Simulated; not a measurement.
# SiO2 (P3_221): O_i (8-fold void), q = +1, part 2 of 3

How does the lattice of SiO2 (P3_221) respond to O_i (8-fold void) at charge +1, and which states lie at the filling edge? The model is a cell of 72 host atoms with 1 O put in.

Plane-wave PAW DFT, PBEsol, HSE06 and PBE0; relaxation and single points of a defect supercell at fixed charge in a uniform background.

So far. Step 2 (Geometry, PBEsol): Among the atoms that came to bonding distance: O53–O73 1.37 Å (from 2.28).

## 3. Geometry, HSE06

Level of this step: plane-wave PAW DFT, HSE06; relaxation of all atoms of a supercell at fixed charge in a uniform background; PAW set soft_1.

A change of functional changes the forces, most of all where a carrier localises, so the structure is relaxed again under HSE06.

The sampling is now the zone centre alone.

File qp1_M1.hrelax/input.yaml:

```yaml
crystal:
  checkpoint: "../qp1_M1.relax.run"
  host: checkpoint
total_charge: 1
basis:
  ecutwfc: 420
  xc_grid: 2
hamiltonian:
  xc: hse06
  pseudopotentials: { kind: paw, paw: { folder: soft_1 } }
kpoints:
  mp_grid: { grid: [1, 1, 1] }
magnetization:
  spin_polarized: true
  initial_magnetization: 1
  spin_locking: { lock_magnetization: hard }
scf:
  occupations: { method: fixed }
  max_iter: 80
output:
  forces: true
  charged_corrections:
    epsilon: [2.49, 2.49, 2.52]
    static_epsilon: [4.63, 4.63, 4.85]
    defect_position: [1.0, 0.17373, 0.416667]
relax:
  f_tol: 0.03
  max_steps: 40
  escape_saddle: false
checkpoint:
  read: "../qp1_M1.relax.run"
  write: "../qp1_M1.hrelax.run"
  compress: false
  write_wavefunctions: true
  write_every: 100000
```

The run is started by

```bash
> dft run input.yaml --threads 8 --pin off --max-ram 18841MiB --backend cpu --events-out ev --progress --plain --runs-dir out
```

Numbers of over 12 decimals in the logs are rounded to 6 here.

The program printed:

```text
[...]
Warning: checkpoint.read: hamiltonian.xc differs: saved pbesol, current hse06; the SCF iterates under this deck's functional from the saved state
crystal.checkpoint: the structure is that of <dir>, a `relax` run, at its step 19: its result, under pbesol at a charge of 1 e; 73 atoms read, 0 with a starting moment; this deck's functional is hse06; crystal.structure_sha256 for this input is
exact exchange: scf.exx.singularity resolves to wigner_seitz, which cuts the screened interaction at the faces of the exchange supercell's Wigner-Seitz cell, so that each pair interacts once, at the shortest of its separations (the periodic images that this [...]
[...]
davidson cushion auto → on  (no smearing: the cushion is to keep the highest requested band from converging to the state above it; pin scf.eigensolver.cushion to override)
Crystal: 73 atoms, lattice volume = 923.038 Å³
Basis set: ecut = 420 eV, 18049 PW (Γ), exchange–correlation on 144×144×150 points (8 copies of the dense FFT grid, shifted against one another)
Bands: 268, of which v1, the nominal top of the filled ones, is band 195 counted from 1 (194 counted from 0)
Symmetry: 1 space group operations
[...]
k-points: 1
[...]
Starting moments: Σ|m| = 1 μB on 73 of 73 sites; this step starts from the density that it was given
[...]
iter 1 solved again at ethr=2.52e-4 eV; its pass at ethr=1.00e-1 eV (dr2=9.82e-1 eV) is discarded
[...]
SCF iter   2: F=—  HF=-43143.143583 eV  |F-HF|=—  |Δ(HF+E_count)|=   2.76e-1  Δρ=1.10e-3 (↑1.08e-3 ↓1.10e-3)  dr2=3.79e-2  dr2_m=1.10e-4  M=1.000 μB ∫|m|=1.075 μB  β_m=0.33  ethr=1.46e-5  ⟨swp⟩=5.0  Hψ=2835  notcnv=0
eigensolver tolerance schedule: the retry pair's looser diagonalisation over-reported the residual by 0.49 of it (diagonalisation noise at 0.54 of the residual, at the tolerance the schedule requests for it); [...]
SCF iter   3: F=—  HF=-43143.133779 eV  |F-HF|=—  |Δ(HF+E_count)|=   9.80e-3  Δρ=3.77e-4 (↑3.03e-4 ↓3.77e-4)  dr2=2.39e-3  dr2_m=1.42e-4  M=1.000 μB ∫|m|=1.075 μB  β_m=0.37  ethr=9.74e-6  ⟨swp⟩=3.0  Hψ=1221  notcnv=0
[...]
SCF iter   9: F=-43143.133597 eV  HF=-43143.133597 eV  |F-HF|=1.93e-9  |Δ(HF+E_count)|=   6.08e-8  Δρ=2.69e-6 (↑1.60e-6 ↓2.69e-6)  dr2=3.00e-8  dr2_m=2.96e-8  M=1.000 μB ∫|m|=1.074 μB  ethr=8.03e-11  ⟨swp⟩=4.0  Hψ=1366  notcnv=0
SCF 1 converged in 9 iterations: F = -43143.133597 eV  dr2 = 3.00e-8
[...]
Exchange kernel: α = 0.2500, screened, ω = 0.2079 Å⁻¹, Wigner–Seitz truncation, v(0) = 894.8054 eV·Å³, q-mesh 1×1×1, nearest image of the exchange supercell L = 9.90 Å, pair-density grid 45×45×54, without the augmentation charges, whose exchange is taken in [...]
Frozen-core exchange: fock
[...]
SCF iter   7: F=-43150.566250 eV  HF=-43150.566255 eV  |F-HF|=4.51e-6  |Δ(HF+E_count)|=   3.30e-5  Δρ=3.14e-5 (↑2.74e-5 ↓3.14e-5)  dr2=7.90e-6  dr2_m=4.67e-6  M=1.000 μB ∫|m|=1.104 μB  ethr=5.54e-8  ⟨swp⟩=5.0  Hψ=1690  notcnv=0
SCF 2 stopped early in 7 iterations: F = -43150.566250 eV  dr2 = 7.90e-6
  Residual-converged pass: ⟨swp⟩=4.0  Hψ=1553  notcnv=0  max |occ|·‖R‖ = 5.2e-6 eV (tolerance 6.7e-6 eV)  dr2=7.64e-6  dr2_m=4.67e-6  dr2_onsite=1.17e-6  max |Δocc| = 0.0e0
hybrid outer 1: dexx = +1.803e-1 eV, tail = 1.82e-4 eV
SCF iter   1: F=—  HF=-43150.564824 eV  |F-HF|=—  |Δ(HF+E_count)|=         —  Δρ=2.20e-5 (↑1.72e-5 ↓2.20e-5)  dr2=4.16e-6  dr2_m=1.12e-6  M=1.000 μB ∫|m|=1.104 μB  β_m=0.30  ethr=2.34e-7  ⟨swp⟩=7.0  Hψ=1395  notcnv=0
[...]
SCF iter   5: F=-43150.564830 eV  HF=-43150.564830 eV  |F-HF|=2.04e-8  |Δ(HF+E_count)|=   2.35e-7  Δρ=3.11e-6 (↑1.35e-6 ↓3.11e-6)  dr2=6.01e-8  dr2_m=2.80e-8  M=1.000 μB ∫|m|=1.104 μB  ethr=3.31e-11  ⟨swp⟩=7.0  Hψ=1766  notcnv=0  defer=10
SCF 3 converged in 5 iterations: F = -43150.564830 eV  dr2 = 6.01e-8
[...]
hybrid outer 2: dexx = +7.385e-6 eV, tail = 2.26e-7 eV, Δε = 1.19e-3 eV (about 5.20e-5 eV left of the loop's levels), ΔF = 1.54e-2 eV/Å (tail 2.25e-3)
this state was not tested for a lower state beside it, because the functional holds exact exchange (a hybrid, or Hartree-Fock), whose exchange loop this test does not read (fock_operator); [...]
relax step   1: F+E_penalty+E_count = -43150.56483011 eV  Δ(F+E_penalty+E_count) = +0.000e0 eV  max|allowed force component| = 9.747e-1 eV/Å  Δτ_max = 0.0000 Å  (21 SCF iters, accepted)
[...]
relax step   2: F+E_penalty+E_count = -43150.65132873 eV  Δ(F+E_penalty+E_count) = -8.650e-2 eV  max|allowed force component| = 5.226e-1 eV/Å  Δτ_max = 0.0305 Å  (9 SCF iters, dr2 threshold 5.94e-5 eV, accepted)
relax step   3: F+E_penalty+E_count = -43150.73330389 eV  Δ(F+E_penalty+E_count) = -8.198e-2 eV  max|allowed force component| = 6.512e-1 eV/Å  Δτ_max = 0.0434 Å  (11 SCF iters, dr2 threshold 1.71e-5 eV, accepted)
relax step   4: F+E_penalty+E_count = -43150.75528356 eV  Δ(F+E_penalty+E_count) = -2.198e-2 eV  max|allowed force component| = 2.772e-1 eV/Å  Δτ_max = 0.2000 Å  (13 SCF iters, dr2 threshold 1.00e-4 eV, accepted)
[...]
relax step   8: F+E_penalty+E_count = -43150.83914649 eV  Δ(F+E_penalty+E_count) = -2.373e-2 eV  max|allowed force component| = 3.043e-1 eV/Å  Δτ_max = 0.2000 Å  (11 SCF iters, dr2 threshold 2.25e-5 eV, accepted)
relax step   9: F+E_penalty+E_count = -43150.86056439 eV  Δ(F+E_penalty+E_count) = -2.142e-2 eV  max|allowed force component| = 6.053e-1 eV/Å  Δτ_max = 0.1953 Å  (10 SCF iters, dr2 threshold 3.50e-5 eV, accepted)
relax step  10: F+E_penalty+E_count = -43150.87787756 eV  Δ(F+E_penalty+E_count) = -1.731e-2 eV  max|allowed force component| = 9.639e-1 eV/Å  Δτ_max = 0.1923 Å  (11 SCF iters, dr2 threshold 1.00e-4 eV, accepted)
relax step  11: F+E_penalty+E_count = -43150.95110934 eV  Δ(F+E_penalty+E_count) = -7.323e-2 eV  max|allowed force component| = 3.773e-1 eV/Å  Δτ_max = 0.2000 Å  (12 SCF iters, dr2 threshold 1.00e-4 eV, accepted)
relax step  12: F+E_penalty+E_count = -43151.01393067 eV  Δ(F+E_penalty+E_count) = -6.282e-2 eV  max|allowed force component| = 4.612e-1 eV/Å  Δτ_max = 0.1907 Å  (13 SCF iters, dr2 threshold 2.18e-5 eV, accepted)
relax step  13: F+E_penalty+E_count = -43151.07491104 eV  Δ(F+E_penalty+E_count) = -6.098e-2 eV  max|allowed force component| = 5.135e-1 eV/Å  Δτ_max = 0.1950 Å  (13 SCF iters, dr2 threshold 3.26e-5 eV, accepted)
relax step  14: F+E_penalty+E_count = -43151.13417009 eV  Δ(F+E_penalty+E_count) = -5.926e-2 eV  max|allowed force component| = 2.613e-1 eV/Å  Δτ_max = 0.2000 Å  (13 SCF iters, dr2 threshold 1.00e-4 eV, accepted)
relax step  15: F+E_penalty+E_count = -43151.14800180 eV  Δ(F+E_penalty+E_count) = -1.383e-2 eV  max|allowed force component| = 2.796e-1 eV/Å  Δτ_max = 0.2000 Å  (14 SCF iters, dr2 threshold 1.77e-5 eV, accepted)
relax step  16: F+E_penalty+E_count = -43151.15988994 eV  Δ(F+E_penalty+E_count) = -1.189e-2 eV  max|allowed force component| = 8.714e-2 eV/Å  Δτ_max = 0.0501 Å  (10 SCF iters, dr2 threshold 2.02e-5 eV, accepted)
relax step  17: F+E_penalty+E_count = -43151.15976686 eV  Δ(F+E_penalty+E_count) = +1.231e-4 eV  max|allowed force component| = 5.732e-2 eV/Å  Δτ_max = 0.0476 Å  (12 SCF iters, rejected (line search))
relax step  18: F+E_penalty+E_count = -43151.15989063 eV  Δ(F+E_penalty+E_count) = -6.806e-7 eV  max|allowed force component| = 8.719e-2 eV/Å  Δτ_max = 0.0000 Å  (7 SCF iters, accepted)
relax step  19: F+E_penalty+E_count = -43151.16018460 eV  Δ(F+E_penalty+E_count) = -2.940e-4 eV  max|allowed force component| = 5.349e-2 eV/Å  Δτ_max = 0.0436 Å  (12 SCF iters, accepted)
relax step  20: F+E_penalty+E_count = -43151.16118967 eV  Δ(F+E_penalty+E_count) = -1.005e-3 eV  max|allowed force component| = 8.011e-2 eV/Å  Δτ_max = 0.0274 Å  (11 SCF iters, dr2 threshold 1.08e-6 eV, accepted)
relax step  21: F+E_penalty+E_count = -43151.16139735 eV  Δ(F+E_penalty+E_count) = -2.077e-4 eV  max|allowed force component| = 3.092e-2 eV/Å  Δτ_max = 0.0157 Å  (10 SCF iters, dr2 threshold 2.42e-6 eV, accepted)
[...]
relax step  22: F+E_penalty+E_count = -43151.16158510 eV  Δ(F+E_penalty+E_count) = -1.878e-4 eV  max|allowed force component| = 1.188e-2 eV/Å  Δτ_max = 0.0074 Å  (10 SCF iters, accepted)
hybrid SCF converged: 2 outer / 10 inner (+0 warm-up), last move |dexx| = 1.06e-6 eV, tail = 4.42e-8 eV
Magnetization: 1.0000 μB (195.0000 up, 194.0000 down)
Absolute magnetization: 1.0888 μB (∫|ρ↑−ρ↓|, with the PAW one-centre terms)
[...]
Per-site moments (μB) at R_I (Å): [(3.928124442506117e-5, 0.663776), (9.071367209019244e-8, 0.662979), (5.472367048820919e-7, 0.662929), [... 70 left out ...]
Free energy (F): -43151.161585 eV
[...]
Internal energy: -43151.161585 eV  (E = F + TS)
E sigma→0 (E₀):  -43151.161585 eV
Fermi energy:    1.144288 (↑ 1.143637, ↓ 1.144288) eV
[...]
--- Forces (eV/Å), atoms counted from 1 ---
  atom   1  Si     0.00034647    -0.00107086    -0.00238755
  atom   2  Si     0.00001078     0.00109112    -0.00000748
  [... 1 atom left out ...]
  atom   4  O     -0.00022578    -0.00048143    -0.00281448
  atom   5  O      0.00148592    -0.00315704     0.00188606
  [... 1 atom left out ...]
  atom   7  O     -0.00056872     0.00048692     0.00108538
  [... 3 atoms left out ...]
  atom  11  Si     0.00396203     0.00329469    -0.00210178
  [... 3 atoms left out ...]
  atom  15  O     -0.00234586     0.00134127     0.00139745
  [... 23 atoms left out ...]
  atom  39  Si    -0.00317640     0.00236573    -0.00003303
  [... 5 atoms left out ...]
  atom  45  O     -0.00008858    -0.00033772     0.00085028
  [... 7 atoms left out ...]
  atom  53  O      0.00432164     0.01162568    -0.00737716
  [... 5 atoms left out ...]
  atom  59  O      0.00006821     0.00052931     0.00109175
  [... 13 atoms left out ...]
  atom  73  O     -0.00125760    -0.00528212     0.00550572
  max |Σ_I F_I| component: 2.91e-4 eV/Å
[...]
--- Band table (eV) ---
[...]
guard bands above this table: 25 of the run's 268 bands. The solve was not asked for them (output.publish_guard_bands: true or output.eigenvalues: true publishes all)
--- Relaxed structure (22 steps of the walk, 21 accepted, 0 SCFs on fresh bases) ---
  F+E_penalty+E_count = -43151.16158510 eV   max|allowed force component| = 1.188e-2 eV/Å
  atoms:
    - { symbol: Si, position: [0.006494, 0.239899, 0.168433] }
    - { symbol: Si, position: [0.263030, 0.259671, -0.001997] }
    [... 1 atom left out ...]
    - { symbol: O, position: [0.079700, 0.373493, 0.273420] }
    - { symbol: O, position: [0.298173, 0.426315, 0.435732] }
    [... 1 atom left out ...]
    - { symbol: O, position: [0.210521, 0.132796, 0.389475] }
    [... 3 atoms left out ...]
    - { symbol: Si, position: [0.264065, 0.263545, 0.494386] }
    [... 3 atoms left out ...]
    - { symbol: O, position: [0.120745, 0.202721, 0.593190] }
    [... 23 atoms left out ...]
    - { symbol: Si, position: [0.739467, -0.007012, 0.329649] }
    [... 5 atoms left out ...]
    - { symbol: O, position: [0.876788, 0.079223, 0.231006] }
    [... 7 atoms left out ...]
    - { symbol: O, position: [0.910970, 0.293377, 0.569833] }
    [... 5 atoms left out ...]
    - { symbol: O, position: [0.793272, 0.920512, 0.438509] }
    [... 13 atoms left out ...]
    - { symbol: O, position: [0.028253, 0.428811, 0.530651] }
```

The job ended after 27 min (8 threads of Arm Neoverse V2, shared host; peak memory 2.7 GiB).

Relaxation path:

| step | energy less that of the first step (eV) | largest force component (eV/Å) |
| --- | --- | --- |
| 1 | 0.0000 | 0.9747 |
| 2 | -0.0865 | 0.5226 |
| 3 | -0.1685 | 0.6512 |
| 4 | -0.1905 | 0.2772 |
| 5 | -0.2139 | 0.4055 |
| 6 | -0.2352 | 0.3970 |
| 7 | -0.2506 | 0.2440 |
| 8 | -0.2743 | 0.3043 |
| 9 | -0.2957 | 0.6053 |
| 10 | -0.3130 | 0.9639 |
| 11 | -0.3863 | 0.3773 |
| 12 | -0.4491 | 0.4612 |
| 13 | -0.5101 | 0.5135 |
| 14 | -0.5693 | 0.2613 |
| 15 | -0.5832 | 0.2796 |
| 16 | -0.5951 | 0.0871 |
| 17 | -0.5949 | 0.0573 |
| 18 | -0.5951 | 0.0872 |
| 19 | -0.5954 | 0.0535 |
| 20 | -0.5964 | 0.0801 |
| 21 | -0.5966 | 0.0309 |
| 22 | -0.5968 | 0.0119 |

Relaxation step 17 was tried and not accepted.

The atoms that moved most (Å):

| atom | dx | dy | dz | length |
| --- | --- | --- | --- | --- |
| O73 | -0.452 | 1.735 | 0.940 | 2.024 |
| O53 | -0.239 | 0.252 | 0.236 | 0.420 |
| O15 | -0.242 | -0.081 | -0.258 | 0.363 |
| O51 | -0.164 | -0.217 | -0.149 | 0.310 |
| O43 | 0.252 | 0.087 | -0.047 | 0.271 |
| O41 | -0.216 | -0.065 | 0.029 | 0.227 |
| O17 | -0.162 | -0.031 | 0.110 | 0.198 |
| O13 | 0.121 | -0.132 | 0.068 | 0.192 |

The largest force component ends at 0.0119 eV/Å, within the tolerance of 0.03 eV/Å. The energy fell by 0.60 eV.

Neighbours of O73 at the end:

| atom | distance (Å) |
| --- | --- |
| O53 | 1.330 |
| Si10 | 2.500 |
| O33 | 2.564 |
| O25 | 2.564 |
| Si47 | 2.608 |
| O41 | 2.679 |
| O13 | 2.843 |
| O5 | 2.876 |
| Si21 | 2.889 |
| O15 | 2.891 |

(Continued in part 3 of 3.)

[Logs are printed without paths, hosts, clocks, repeated set-up lines and the standing remarks that a program may print on its own settings, such as how far it seeks lower states.]

[Hosts, paths, dates, database ids (printed as entryN), source tags and the programs' standing remarks are cut or masked in the printed files.]

[A defect's name tells the site on which it was built; relaxed atoms can leave that site.]

[For some hosts the program warned that the k-mesh of the response run may be too coarse for force constants and the static dielectric constant; such warnings are not shown here.]
